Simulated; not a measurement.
# Band gap of InSe (layers cut from the bulk crystal) from density functionals to GW, part 2 of 2

What gap does each level of theory give for InSe (layers cut from the bulk crystal), and in what time?

Density functionals, hybrids and G0W0, plane waves, PAW. Known limits of the many-body steps: finite bands, screening cutoff and k mesh; no spin-orbit coupling in G0W0; d shells not analysed; screening cutoff under 40 eV in some runs.

So far. Step 3 (PBE+SOC on the 6×6×1 mesh): Over mesh and listed points the gap is 1.014 eV, from k = (0.067, 0.067, 0.000) to k = Γ. The least direct gap found is 1.063 eV, at k = Γ. On the 6×6×1 mesh alone the same run gives 1.063 eV, so that mesh misses an edge of PBE+SOC: 1.063 − 1.014 = +0.049 eV. PBE+SOC against PBE: 1.014 − 1.031 = −0.017 eV, with the same mesh, set of files (read in its fully relativistic form for the spin-orbit run) and cutoff, and both edges at the same k points.

## 5. G0W0@PBE, 6×6×1 mesh, 947 empty bands, screening to 70 eV

G0W0 replaces the xc potential by a self-energy built once from the orbitals of the start. Levels are corrected in the window of bands that the input names, at points of the mesh.

This step: G0W0 on PBE, plane waves, PAW.

The input, input.yaml:

```yaml
crystal:
  lattice:
    - [4.0332661517, 0.0, 0.0]
    - [-2.0166330758, 3.4929109476, 0.0]
    - [0.0, 0.0, 50.6]
  atoms:
    - { symbol: Se, position: [0.3333333333, 0.6666666667, 0.3646777383] }
    - { symbol: In, position: [0.6666666667, 0.3333333333, 0.3901887342] }
    - { symbol: In, position: [0.6666666667, 0.3333333333, 0.4454208876] }
    - { symbol: Se, position: [0.3333333333, 0.6666666667, 0.4708554273] }
    - { symbol: Se, position: [0.6666666667, 0.3333333333, 0.5291778991] }
    - { symbol: In, position: [0.0, 0.0, 0.5545785117] }
    - { symbol: In, position: [0.0, 0.0, 0.6098095269] }
    - { symbol: Se, position: [0.6666666667, 0.3333333333, 0.6353222617] }
  periodic: [true, true, false]
kpoints:
  mp_grid: { grid: [6, 6, 1] }
hamiltonian:
  xc: pbe
scf:
  occupations: { method: fixed }
  convergence: { dr2_threshold: 1.0e-10 }
gw:
  n_empty_bands: 947
  ecut_chi: 70.0
  qp_bands: [v2, c2]
  qp_kpoints: band_edges
  screening: { model: contour_deformation }
```

Run with:

```bash
> dft run input.yaml --threads 3 --pin off --max-ram 92160MiB --backend cuda --events-out ev --progress --plain --runs-dir out --devices 1 --max-vram 13GiB
```

Numbers of over 12 decimals in the logs are rounded to 6 here.

The program printed:

```text
GPUs: using 1 of 1 available (devices: 1).
[...]
GPU FFT provider: cuFFT
GPU libraries: cuBLAS 13.8.2, cuFFT 12.4.0, cuSOLVER 12.3.4
Crystal: 8 atoms, lattice volume = 712.845 Å³
Basis set: ecut = 420 eV, 13993 PW (Γ)
Bands: 70, of which v1, the nominal top of the filled ones, is band 58 counted from 1 (57 counted from 0)
Symmetry: 6 space group operations
[...]
k-points: 7 of 36 (time reversal used)
[...]
1    60     -3.3197   -10.8064    -3.2356   -14.5866  0.7570    -2.7669    -2.7751  root
[...]
6    57     -7.0696   -14.8472     1.4051   -12.7910  0.7453    -7.7340    -7.7207  root
     6    58     -6.9049   -15.4781     1.5238   -13.3415  0.7432    -7.5294    -7.5177  root
     6    59     -3.4910    -7.1473    -3.1792   -10.5523  0.7737    -3.2641    -3.2651  root
     6    60     -3.4041    -7.0168    -3.1717   -10.4014  0.7729    -3.1902    -3.1912  root
[key lines of the parts left out:]
SCF converged after 15 iterations
Free energy (F): -44271.801362 eV
Fermi energy:    -5.677785 eV
```

It took 86 s on 1 × NVIDIA H100 80GB HBM3 (shared by 6 runs) with 3 threads of AMD EPYC 7R13 (Zen 3), shared host; peak memory 4.2 GiB; 2 min of CPU time.

This step gave:

```yaml
bands_summed: 1005
plane_waves_in_the_screening_matrix: 951
g0w0_gap_over_the_corrected_points: 1.884 eV
k_of_the_valence_top: 0, 0, 0
k_of_the_conduction_bottom: 0, 0, 0
starting_gap_on_the_mesh: 1.083 eV
z_at_the_valence_top: 0.7490
z_at_the_conduction_bottom: 0.7741
least_direct_g0w0_gap_over_the_corrected_points: 1.884 eV
```

Over 6 of 7 irreducible mesh points the G0W0 gap is 1.884 eV, direct, at k = Γ. The PBE gap of this run on the mesh is 1.083 eV. Other states bound it: the two that bound the G0W0 gap lie 1.097 eV apart in PBE, so state for state the correction is 1.884 − 1.097 = +0.787 eV, while gap against gap it is 1.884 − 1.083 = +0.801 eV.

## 6. All levels together

Each gap is the least one over the points named; times are wall times on shared hosts, not benchmarks. A G0W0 time includes the run's own self-consistent start. Runs with listed points see these and the mesh alone, so an edge that moves elsewhere is missed. Rows marked * are further runs, not shown as steps, whose inputs differ from the G0W0 step on the same start in the columns given; solver thresholds can differ too.

| level | mesh | files, cutoff | bands summed, screening | points | gap (eV) | valence top | conduction bottom | least direct gap (eV) | time |
| --- | --- | --- | --- | --- | --- | --- | --- | --- | --- |
| PBE | 6×6×1 | soft_2 PAW, 420 eV | - | mesh and path | 1.031 | (0.067, 0.067, 0.000) | Γ | 1.097 | 7.1 s |
| PBE+SOC | 6×6×1 | soft_2 PAW, 420 eV | - | mesh and listed points | 1.014 | (0.067, 0.067, 0.000) | Γ | 1.063 | 8.9 s |
| HSE06 | 6×6×1 | soft_2 PAW, 420 eV | - | mesh and listed points | 1.758 | (0.067, 0.067, 0.000) | Γ | 1.792 | 76 s |
| G0W0@PBE* | 6×6×1 | soft_2 PAW, 420 eV | 437, 38 eV | 6 of 7 irreducible mesh points | 1.870 | Γ | Γ | 1.870 | 48 s |
| G0W0@PBE | 6×6×1 | soft_2 PAW, 420 eV | 1005, 70 eV | 6 of 7 irreducible mesh points | 1.884 | Γ | Γ | 1.884 | 86 s |

## 7. What came out

```yaml
pbe_over_mesh_and_path: 1.031 eV
pbe_soc_over_mesh_and_listed_points: 1.014 eV
hse06_over_mesh_and_listed_points: 1.758 eV
g0w0_pbe_1005_bands_6x6x1_over_6_of_7_irreducible_mesh_points: 1.884 eV
known_limits: finite bands, screening cutoff and k mesh; no spin-orbit coupling in G0W0; d shells not analysed; screening cutoff under 40 eV in some runs
```

What this shows: The rows run from 1.014 eV (PBE+SOC) to 1.884 eV (G0W0@PBE (1005 bands, 6×6×1)). They differ in bands and screening cutoff of G0W0 and the points over which the gap was sought as well as in level, so only pairs that share these are like for like. PBE+SOC against PBE: 1.014 − 1.031 = −0.017 eV, with the same mesh, set of files (read in its fully relativistic form for the spin-orbit run) and cutoff, and both edges at the same k points. The spin-orbit run sees mesh and listed points alone, so its gap is an upper bound: the coupling can move an edge off these points, the more so as this crystal has no centre of inversion, and the change over the zone, its sign included where it is small, is not known. HSE06 against PBE: 1.758 − 1.031 = +0.727 eV, with the same mesh, files and cutoff, and both edges at the same k points. G0W0@PBE (1005 bands, 6×6×1) moves the gap of its own start on the mesh by 1.884 − 1.083 = +0.801 eV, with other states at the edges (they lie 1.097 eV apart at the start). Over mesh and path, PBE puts the valence top at k = (0.067, 0.067, 0.000), where no G0W0 correction was computed. The G0W0 gap over the whole zone is therefore not known from this run; at its settings it can only be equal to or under the 1.884 eV found, and no correction is carried over from another point. For the start itself the gap is 1.031 eV over mesh and path and 1.083 eV on the mesh of the G0W0 run. What spin-orbit coupling does to the G0W0 levels was not computed, so no sum with the G0W0 gap is formed. For G0W0@PBE: from 437 bands and 38 eV to 1005 bands and 70 eV the gap moves by 1.884 − 1.870 = +0.014 eV; bands and screening cutoff rise together, so their parts are not told apart. Two runs can't test a law of convergence, so the limit is not known. The G0W0 runs are scalar-relativistic. One-shot GW is known to converge slowly in bands for compounds with shallow d shells. The cell holds In; the filling of the d shell and its place against the gap were not analysed here. No pair of G0W0 runs that differ in the mesh alone is shown (6×6×1 is a supercell whose nearest images lie 24 Å apart), so the error from the mesh is not known here. G0W0 is shown with one set of atomic data (soft_2 PAW), so the error from the files is not known here. A screening cutoff under 40 eV is crude: G0W0@PBE with 437 bands at 38 eV.

[Paths, hosts, dates, memory and timing lines, banners, echoed tables and standing remarks are left out of the program output.]

[Logs are printed without paths, hosts, clocks, repeated set-up lines and the standing remarks that a program may print on its own settings, such as how far it seeks lower states.]

[Runs of the session that timed out or met a known fault of the program may be left out.]

[Cells called generated may have been cut or substituted from an entry of the Crystallography Open Database or the Materials Project.]

[Hosts, paths, dates, database ids (printed as entryN), source tags and the programs' standing remarks are cut or masked in the printed files.]
